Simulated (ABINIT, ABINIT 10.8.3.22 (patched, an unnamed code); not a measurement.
**A GW run on AlN (F-43m) in ABINIT, with inputs changed**

Aim: change inputs of a GW run on AlN (F-43m) and see what moves.

Main program and level: ABINIT 10.8.3.22 (patched build); PBE and many-body steps on it, plane waves.

### 1. The starting structure

Symmetry: F-43m, No. 216, cubic system. The conventional cell has a = 4.368 Å, b = 4.368 Å, c = 4.368 Å, α = 90.00°, β = 90.00°, γ = 90.00°. Nearest to Al lie 4 N at 1.89 Å. Nearest to N lie 4 Al at 1.89 Å. Farther neighbours and most contacts between anions are not listed.

As a file:

```cif
data_structure
_symmetry_space_group_name_H-M 'P 1'
_symmetry_Int_Tables_number 1
_cell_length_a 3.0886
_cell_length_b 3.0886
_cell_length_c 3.0886
_cell_angle_alpha 60.000
_cell_angle_beta 60.000
_cell_angle_gamma 60.000
_cell_volume 20.83
loop_
_atom_site_label
_atom_site_type_symbol
_atom_site_fract_x
_atom_site_fract_y
_atom_site_fract_z
_atom_site_occupancy
Al1 Al 0.00000 0.00000 0.00000 1
N2 N 0.75000 0.75000 0.75000 1
```

The cell and positions are those that the Materials Project relaxed with its own functionals (PBE, PBE+U or r2SCAN), kept fixed. This is not the form that AlN usually takes at ambient conditions.

### 2. Screening, 6×6×6 mesh, 29 bands, screening to 141.5 eV

This step: ABINIT 10.8.3.22 (patched build); RPA screening on PBE, plane waves, norm-conserving pseudopotentials.

The RPA dielectric matrix is built and inverted for each q.

File run.abi:

```
acell 3*1.0 Angstrom
rprim 
  -0.000000000000 2.183993559600 2.183993559600
  2.183993559600 -0.000000000000 2.183993559600
  2.183993559600 2.183993559600 -0.000000000000
ntypat 2
znucl 13 7
natom 2
typat 1 2
xred 
  0.000000000000 0.000000000000 0.000000000000
  0.750000000000 0.750000000000 0.750000000000
pp_dirpath "pseudos"
pseudos "Al.upf, N.upf"
ecut 36
ngkpt 6 6 6
nshiftk 1
shiftk 0 0 0
kptopt 1
chksymbreak 0
istwfk *1
occopt 1
irdwfk 1
optdriver 3
nband 29
ecuteps 5.2
inclvkb 2
awtr 1
symchi 1
indata_prefix "in"
outdata_prefix "out"
tmpdata_prefix "tmp"
```

Run with:

```console
$ abinit run.abi > log
```

Log:

```text
.Version 10.8.3.22 of ABINIT. v10.8.2 released Aug 2026.

 Symmetries : space group F-4 3 m (#216); Bravais cF (face-center cubic)
[... echo of the input left out ...]
== DATASET  1 ==================================================================
-   mpi_nproc: 1, omp_nthreads: -1 (-1 if OMP is not activated)

--- !DatasetInfo
iteration_state: {dtset: 1, }
dimensions: {natom: 2, nkpt: 16, mband: 29, nsppol: 1, nspinor: 1, nspden: 1, mpw: 1464, }
cutoff_energies: {ecut:  36.0, pawecutdg:  -1.0, }
electrons: {nelect:   8.00000000E+00, charge:   0.00000000E+00, occopt:   1.00000000E+00, tsmear:   1.00000000E-02, }

 SCREENING: Calculation of the susceptibility and dielectric matrices

 Based on a program developped by R.W. Godby, V. Olevano, G. Onida, and L. Reining.
 Incorporated in ABINIT by V. Olevano, G.-M. Rignanese, and M. Torrent.
.Using double precision arithmetic ; gwpc =  8

[... cell and pseudopotentials left out ...]
--------------------------------------------------------------------------------

 ==== K-mesh for the wavefunctions ====
 Number of points in the irreducible wedge :    16
[... list of points left out ...]
 Together with 24 symmetry operations and time-reversal symmetry
 yields   216 points in the full Brillouin Zone.

 ==== Q-mesh for the screening function ====
 Number of points in the irreducible wedge :    16
[... list of points left out ...]
 Together with 24 symmetry operations and time-reversal symmetry
 yields   216 points in the full Brillouin Zone.

 setmesh: FFT mesh size selected  =    24x   24x   24
          total number of points  =        13824

 vcoul_init : cutoff-mode = AUXILIARY_FUNCTION
 q-points for optical limit:   1
     1)      0.000010    0.000020    0.000030

- screening: taking advantage of time-reversal symmetry
- Maximum band index for partially occupied states nbvw = 4
- Remaining bands to be divided among processors   nbcw = 25
- Number of bands treated by each node ~25

 Number of electrons calculated from density =    8.0000; Expected =    8.0000
 average of density, n =  0.056900
 r_s =    1.6129
 omega_plasma =   23.0097 [eV]

 calculating chi0 at frequencies [eV] :
  1    0.000000E+00    0.000000E+00
  2    0.000000E+00    2.300966E+01

--------------------------------------------------------------------------------
  q-point number  1        q = ( 0.000000, 0.000000, 0.000000) [r.l.u.]
--------------------------------------------------------------------------------
[... chi0 elements left out ...]
 For q-point:  0.000010 0.000020 0.000030
  dielectric constant =   4.3687
  dielectric constant without local fields =   4.7931

  Average fulfillment of the sum rule on Im[epsilon] for q-point    1 :     55.30  [%]
[... wings left out ...]
  q-point number  2        q = ( 0.166667, 0.000000, 0.000000) [r.l.u.]
--------------------------------------------------------------------------------
[... chi0 elements left out ...]
  Average fulfillment of the sum rule on Im[epsilon] for q-point    2 :     82.16  [%]

 [... 14 further q-points ...]
```

Wall time 25 s (1 MPI rank of Arm Neoverse V1, shared host); peak memory 0.17 GiB.

This step gave:

| Quantity | Value |
| --- | --- |
| ε∞ with local fields, on this mesh, along the program's q direction | 4.369 |
| the same without local fields | 4.793 |
| plasma frequency | 23.01 eV |
| plane waves in the screening matrix | 65 |

Local fields lower ε∞ by 9 %.

### 3. Base

The self-energy is evaluated for the states that the input lists, and the levels follow from it, in one-shot runs by the linearised quasiparticle equation.

This step: G0W0 on PBE, plane waves, norm-conserving pseudopotentials.

Changes to run.abi since step 2:

```diff
@@ -23,8 +23,17 @@
 irdwfk 1
-optdriver 3
+optdriver 4
 nband 29
+gwcalctyp 0
+ecutsigx 36
+symsigma 1
+nkptgw 2
+kptgw 
+  0.0000000000 0.0000000000 0.0000000000
+  0.5000000000 0.5000000000 0.0000000000
+bdgw 
+  2 8
+  3 6
 ecuteps 5.2
-inclvkb 2
-awtr 1
-symchi 1
+irdscr 1
+ppmodel 1
 indata_prefix "in"
```

Run with:

```console
$ abinit run.abi > log
```

Log:

```text
.Version 10.8.3.22 of ABINIT. v10.8.2 released Aug 2026.

 Symmetries : space group F-4 3 m (#216); Bravais cF (face-center cubic)
[... echo of the input left out ...]
== DATASET  1 ==================================================================
-   mpi_nproc: 1, omp_nthreads: -1 (-1 if OMP is not activated)

--- !DatasetInfo
iteration_state: {dtset: 1, }
dimensions: {natom: 2, nkpt: 16, mband: 29, nsppol: 1, nspinor: 1, nspden: 1, mpw: 1464, }
cutoff_energies: {ecut:  36.0, pawecutdg:  -1.0, }
electrons: {nelect:   8.00000000E+00, charge:   0.00000000E+00, occopt:   1.00000000E+00, tsmear:   1.00000000E-02, }

 SIGMA: Calculation of the GW corrections

 Based on a program developped by R.W. Godby, V. Olevano, G. Onida, and L. Reining.
 Incorporated in ABINIT by V. Olevano, G.-M. Rignanese, and M. Torrent.
.Using double precision arithmetic ; gwpc =  8

[... cell and pseudopotentials left out ...]
--------------------------------------------------------------------------------

 ==== K-mesh for the wavefunctions ====
 Number of points in the irreducible wedge :    16
[... list of points left out ...]
 Together with 24 symmetry operations and time-reversal symmetry
 yields   216 points in the full Brillouin Zone.

 ==== Q-mesh for screening function ====
 Number of points in the irreducible wedge :    16
[... list of points left out ...]
 Together with 24 symmetry operations and time-reversal symmetry
 yields   216 points in the full Brillouin Zone.

 vcoul_init : cutoff-mode = AUXILIARY_FUNCTION
 q-points for optical limit:   1
     1)      0.000010    0.000020    0.000030
 setmesh: FFT mesh size selected  =    32x   32x   32
          total number of points  =        32768

 Number of electrons calculated from density =    8.0000; Expected =    8.0000
 average of density, n =  0.056900
 r_s =    1.6129
 omega_plasma =   23.0097 [eV]

 === KS Band Gaps ===
  >>>> For spin  1
   Minimum direct gap =   4.1921 [eV], located at k-point      :   0.0000  0.0000  0.0000
   Fundamental gap    =   3.3248 [eV], Top of valence bands at :   0.0000  0.0000  0.0000
                                       Bottom of conduction at :   0.5000  0.5000  0.0000
 SIGMA fundamental parameters:
 PLASMON POLE MODEL  1
 number of plane-waves for SigmaX                 1459
 number of plane-waves for SigmaC and W             65
 number of plane-waves for wavefunctions          1459
 number of bands                                    29
 number of independent spin polarizations            1
 number of spinorial components                      1
 number of k-points in IBZ                          16
 number of q-points in IBZ                          16
 number of symmetry operations                      24
 number of k-points in BZ                          216
 number of q-points in BZ                          216
 number of frequencies for dSigma/dE                 9
 frequency step for dSigma/dE [eV]                0.25
 number of omega for Sigma on real axis              0
 max omega for Sigma on real axis  [eV]           0.00
 zcut for avoiding poles [eV]                     0.10

 EPSILON^-1 parameters (SCR file):
 dimension of the eps^-1 matrix on file             65
 dimension of the eps^-1 matrix used                65
 number of plane-waves for wavefunctions          1459
 number of bands                                    29
 number of q-points in IBZ                          16
 number of frequencies                               2
 number of real frequencies                          1
 number of imag frequencies                          1

 matrix elements of self-energy operator (all in [eV])

 Perturbative Calculation

--- !SelfEnergy_ee
iteration_state: {dtset: 1, }
kpoint     : [   0.000,    0.000,    0.000, ]
spin       : 1
KS_gap     :    4.192
QP_gap     :    5.440
Delta_QP_KS:    1.248
data: !SigmaeeData |
     Band     E0 <VxcDFT>   SigX SigC(E0)      Z dSigC/dE  Sig(E)    E-E0       E
        2   5.159 -16.959 -20.996   3.530   0.791  -0.264 -17.360  -0.400   4.758
        3   5.159 -16.959 -20.996   3.530   0.791  -0.264 -17.360  -0.400   4.758
        4   5.159 -16.959 -20.996   3.530   0.791  -0.264 -17.360  -0.400   4.758
        5   9.351 -12.531  -8.056  -3.441   0.820  -0.220 -11.683   0.848  10.199
        6  17.748  -9.892  -4.092  -4.673   0.816  -0.226  -8.972   0.920  18.668
        7  17.748  -9.892  -4.092  -4.673   0.816  -0.226  -8.972   0.920  18.668
        8  17.748  -9.892  -4.092  -4.673   0.816  -0.226  -8.972   0.920  18.668

--- !SelfEnergy_ee
iteration_state: {dtset: 1, }
kpoint     : [   0.500,    0.500,    0.000, ]
spin       : 1
KS_gap     :    5.100
QP_gap     :    6.411
Delta_QP_KS:    1.311
data: !SigmaeeData |
     Band     E0 <VxcDFT>   SigX SigC(E0)      Z dSigC/dE  Sig(E)    E-E0       E
        3   3.383 -15.432 -20.146   3.746   0.786  -0.271 -16.193  -0.761   2.622
        4   3.383 -15.432 -20.146   3.746   0.786  -0.271 -16.193  -0.761   2.622
        5   8.483  -9.206  -5.016  -3.532   0.837  -0.195  -8.656   0.550   9.033
        6  13.810  -9.461  -4.383  -4.062   0.839  -0.192  -8.608   0.852  14.663

== END DATASET(S) ==============================================================
================================================================================

 -outvars: echo values of variables after computation  --------
           etotal      0.0000000000E+00
            nband          29
             nkpt          16
          spgroup         216
 [... the other variables as echoed above ...]

 Calculation completed.
```

Elapsed: 4.5 s, on 1 MPI rank; peak memory 0.18 GiB.

This step gave:

| Quantity | Value |
| --- | --- |
| G0W0 gap on the points computed | 4.275 eV |
| starting gap on the mesh | 3.325 eV |
| k of the valence top | 0, 0, 0 |
| k of the conduction bottom | 0.5, 0.5, 0 |
| Z at the valence top | 0.791 |
| Z at the conduction bottom | 0.837 |
| least direct G0W0 gap on the computed points | 5.441 eV |

The gap on the mesh goes from 3.32 eV to 4.27 eV, a correction of +0.95 eV.

### 4. Scissors in G

Changes to run.abi since step 3:

```diff
@@ -38,2 +38,3 @@
 ppmodel 1
+mbpt_sciss 0.5 eV
 indata_prefix "in"
```

Run with:

```console
$ abinit run.abi > log
```

Log:

```text
.Version 10.8.3.22 of ABINIT. v10.8.2 released Aug 2026.

 Symmetries : space group F-4 3 m (#216); Bravais cF (face-center cubic)
[... echo of the input left out ...]
== DATASET  1 ==================================================================
-   mpi_nproc: 1, omp_nthreads: -1 (-1 if OMP is not activated)

--- !DatasetInfo
iteration_state: {dtset: 1, }
dimensions: {natom: 2, nkpt: 16, mband: 29, nsppol: 1, nspinor: 1, nspden: 1, mpw: 1464, }
cutoff_energies: {ecut:  36.0, pawecutdg:  -1.0, }
electrons: {nelect:   8.00000000E+00, charge:   0.00000000E+00, occopt:   1.00000000E+00, tsmear:   1.00000000E-02, }

 SIGMA: Calculation of the GW corrections

 Based on a program developped by R.W. Godby, V. Olevano, G. Onida, and L. Reining.
 Incorporated in ABINIT by V. Olevano, G.-M. Rignanese, and M. Torrent.
.Using double precision arithmetic ; gwpc =  8

[... cell and pseudopotentials left out ...]
--------------------------------------------------------------------------------

 ==== K-mesh for the wavefunctions ====
 Number of points in the irreducible wedge :    16
[... list of points left out ...]
 Together with 24 symmetry operations and time-reversal symmetry
 yields   216 points in the full Brillouin Zone.

 ==== Q-mesh for screening function ====
 Number of points in the irreducible wedge :    16
[... list of points left out ...]
 Together with 24 symmetry operations and time-reversal symmetry
 yields   216 points in the full Brillouin Zone.

 vcoul_init : cutoff-mode = AUXILIARY_FUNCTION
 q-points for optical limit:   1
     1)      0.000010    0.000020    0.000030
 setmesh: FFT mesh size selected  =    32x   32x   32
          total number of points  =        32768

 Number of electrons calculated from density =    8.0000; Expected =    8.0000
[...]
max omega for Sigma on real axis  [eV]           0.00
 zcut for avoiding poles [eV]                     0.10
 scissor energy [eV]                              0.50

 EPSILON^-1 parameters (SCR file):
 dimension of the eps^-1 matrix on file             65
 dimension of the eps^-1 matrix used                65
 number of plane-waves for wavefunctions          1459
 number of bands                                    29
 number of q-points in IBZ                          16
 number of frequencies                               2
 number of real frequencies                          1
 number of imag frequencies                          1

 matrix elements of self-energy operator (all in [eV])

 Perturbative Calculation

--- !SelfEnergy_ee
iteration_state: {dtset: 1, }
kpoint     : [   0.000,    0.000,    0.000, ]
spin       : 1
KS_gap     :    4.192
QP_gap     :    5.497
Delta_QP_KS:    1.305
data: !SigmaeeData |
     Band     E0 <VxcDFT>   SigX SigC(E0)      Z dSigC/dE  Sig(E)    E-E0       E
        2   5.159 -16.959 -20.996   3.553   0.792  -0.263 -17.342  -0.383   4.776
        3   5.159 -16.959 -20.996   3.553   0.792  -0.263 -17.342  -0.383   4.776
        4   5.159 -16.959 -20.996   3.553   0.792  -0.263 -17.342  -0.383   4.776
[...]
--- !SelfEnergy_ee
iteration_state: {dtset: 1, }
kpoint     : [   0.500,    0.500,    0.000, ]
spin       : 1
KS_gap     :    5.100
QP_gap     :    6.465
Delta_QP_KS:    1.365
data: !SigmaeeData |
     Band     E0 <VxcDFT>   SigX SigC(E0)      Z dSigC/dE  Sig(E)    E-E0       E
[...]
5   8.483  -9.206  -5.016  -3.547   0.838  -0.194  -8.586   0.619   9.103
        6  13.810  -9.461  -4.383  -4.070   0.839  -0.191  -8.535   0.926  14.736

== END DATASET(S) ==============================================================
================================================================================

 -outvars: echo values of variables after computation  --------
           etotal      0.0000000000E+00
            nband          29
             nkpt          16
          spgroup         216
 [... the other variables as echoed above ...]

 Calculation completed.
```

The job ended after 4.5 s (1 MPI rank; peak memory 0.18 GiB).

This step gave:

| Item | Value |
| --- | --- |
| G0W0 gap on the points computed | 4.327 eV |
| starting gap on the mesh | 3.325 eV |
| k of the valence top | 0, 0, 0 |
| k of the conduction bottom | 0.5, 0.5, 0 |
| Z at the valence top | 0.792 |
| Z at the conduction bottom | 0.838 |
| least direct G0W0 gap on the computed points | 5.497 eV |

### 5. Contour deformation on a plasmon-pole file

Changes to run.abi since step 4:

```diff
@@ -25,3 +25,3 @@
 nband 29
-gwcalctyp 0
+gwcalctyp 2
 ecutsigx 36
@@ -37,4 +37,2 @@
 irdscr 1
-ppmodel 1
-mbpt_sciss 0.5 eV
 indata_prefix "in"
```

Run with:

```console
$ abinit run.abi > log
```

Log:

```text
.Version 10.8.3.22 of ABINIT. v10.8.2 released Aug 2026.

 Symmetries : space group F-4 3 m (#216); Bravais cF (face-center cubic)
================================================================================
 Values of the parameters that define the memory need of the present run
     intxc =       0    ionmov =       0      iscf =       7    lmnmax =       6
     lnmax =       6     mgfft =      32  mpssoang =       3    mqgrid =    3001
     natom =       2  nloc_mem =       1    nspden =       1   nspinor =       1
    nsppol =       1      nsym =      24    n1xccc =    2501    ntypat =       2
    occopt =       1   xclevel =       2
-    mband =          29        mffmem =           1         mkmem =          16
       mpw =        1464          nfft =       32768          nkpt =          16
================================================================================
  Rough estimation (10% accuracy) of disk space for files :
================================================================================

--------------------------------------------------------------------------------
------------- Echo of variables that govern the present computation ------------
--------------------------------------------------------------------------------
 -outvars: echo values of preprocessed input variables --------
            acell      1.8897261259E+00  1.8897261259E+00  1.8897261259E+00 Bohr

             bdgw           2       8       3       6
      chksymbreak           0
             ecut      3.60000000E+01 Hartree
          ecuteps      5.20000000E+00 Hartree
         ecutsigx      3.60000000E+01 Hartree
          ecutwfn      3.60000000E+01 Hartree
-          fftalg         112
        gwcalctyp           2
           irdscr           1
[...]
1)      0.000010    0.000020    0.000030
 setmesh: FFT mesh size selected  =    32x   32x   32
          total number of points  =        32768

 Number of electrons calculated from density =    8.0000; Expected =    8.0000
 average of density, n =  0.056900
 r_s =    1.6129
 omega_plasma =   23.0097 [eV]

 === KS Band Gaps ===
  >>>> For spin  1
   Minimum direct gap =   4.1921 [eV], located at k-point      :   0.0000  0.0000  0.0000
   Fundamental gap    =   3.3248 [eV], Top of valence bands at :   0.0000  0.0000  0.0000
                                       Bottom of conduction at :   0.5000  0.5000  0.0000
 SIGMA fundamental parameters:
 CONTOUR DEFORMATION
 number of plane-waves for SigmaX                 1459
 number of plane-waves for SigmaC and W             65
 number of plane-waves for wavefunctions          1459
 number of bands                                    29
 number of independent spin polarizations            1
 number of spinorial components                      1
 number of k-points in IBZ                          16
 number of q-points in IBZ                          16
 number of symmetry operations                      24
 number of k-points in BZ                          216
 number of q-points in BZ                          216
 number of frequencies for dSigma/dE                 9
 frequency step for dSigma/dE [eV]                0.25
 number of omega for Sigma on real axis              0
 max omega for Sigma on real axis  [eV]           0.00
 zcut for avoiding poles [eV]                     0.10

 EPSILON^-1 parameters (SCR file):
 dimension of the eps^-1 matrix on file             65
 dimension of the eps^-1 matrix used                65
 number of plane-waves for wavefunctions          1459
 number of bands                                    29
 number of q-points in IBZ                          16
 number of frequencies                               2
 number of real frequencies                          1
 number of imag frequencies                          1

 matrix elements of self-energy operator (all in [eV])

 Perturbative Calculation

--- !ERROR
message: |
    Fatal error

--- from the log ---
Fatal error
```

Wall time 2.2 s (1 MPI rank); peak memory 0.13 GiB.

The run stopped with an error after 2.2 s.

The fault put into this input: contour deformation on a plasmon-pole file.

### 6. Side by side

Times are wall times on 1 MPI rank of Arm Neoverse V1, shared host, good to a factor of about two. A run's time includes the screening step that it read.

```
          run   mesh  bands  screening cutoff (eV)  DFT gap (eV)  gap on the mesh (eV)  direct (eV)  ε∞ used  time
         base  6×6×6     29                  141.5         3.325                 4.275        5.441     4.37  30 s
scissors in G  6×6×6     29                  141.5         3.325                 4.327        5.497     4.37  30 s
```

### 7. What came out

| Property | Result |
| --- | --- |
| base | 4.275 eV |
| scissors in G | 4.327 eV |
| known limits | not at the basis limit |

**Reading.** Scissors in G: +0.052 eV against base (keys changed: mbpt_sciss). Bands and cutoff are finite, so the gap is not at the basis limit. The miss can reach some tenths of an eV and take either sign; the mesh is an error of its own. In the G0W0 runs levels were corrected at 2 k points alone, so a gap called «on the mesh» is the least over those, and an edge elsewhere would be missed.

[Paths, hosts, dates, memory and timing lines, banners, echoed tables and standing remarks are left out of the program output.]

[Logs are printed without paths, hosts, clocks, repeated set-up lines and the standing remarks that a program may print on its own settings, such as how far it seeks lower states.]

[Runs of the session that timed out or met a known fault of the program may be left out.]

[Hosts, paths, dates, database ids (printed as entryN), source tags and the programs' standing remarks are cut or masked in the printed files.]

[G0W0 gaps are taken among the corrected bands and points alone; a level outside them can change the order at an edge.]

[Where the unnamed code stands beside ABINIT at settings called matched, ABINIT's density can come from a denser mesh and the files from another edition; pairs whose starting gaps differed by over 0.03 eV were left out, so agreement reads better than it is.]
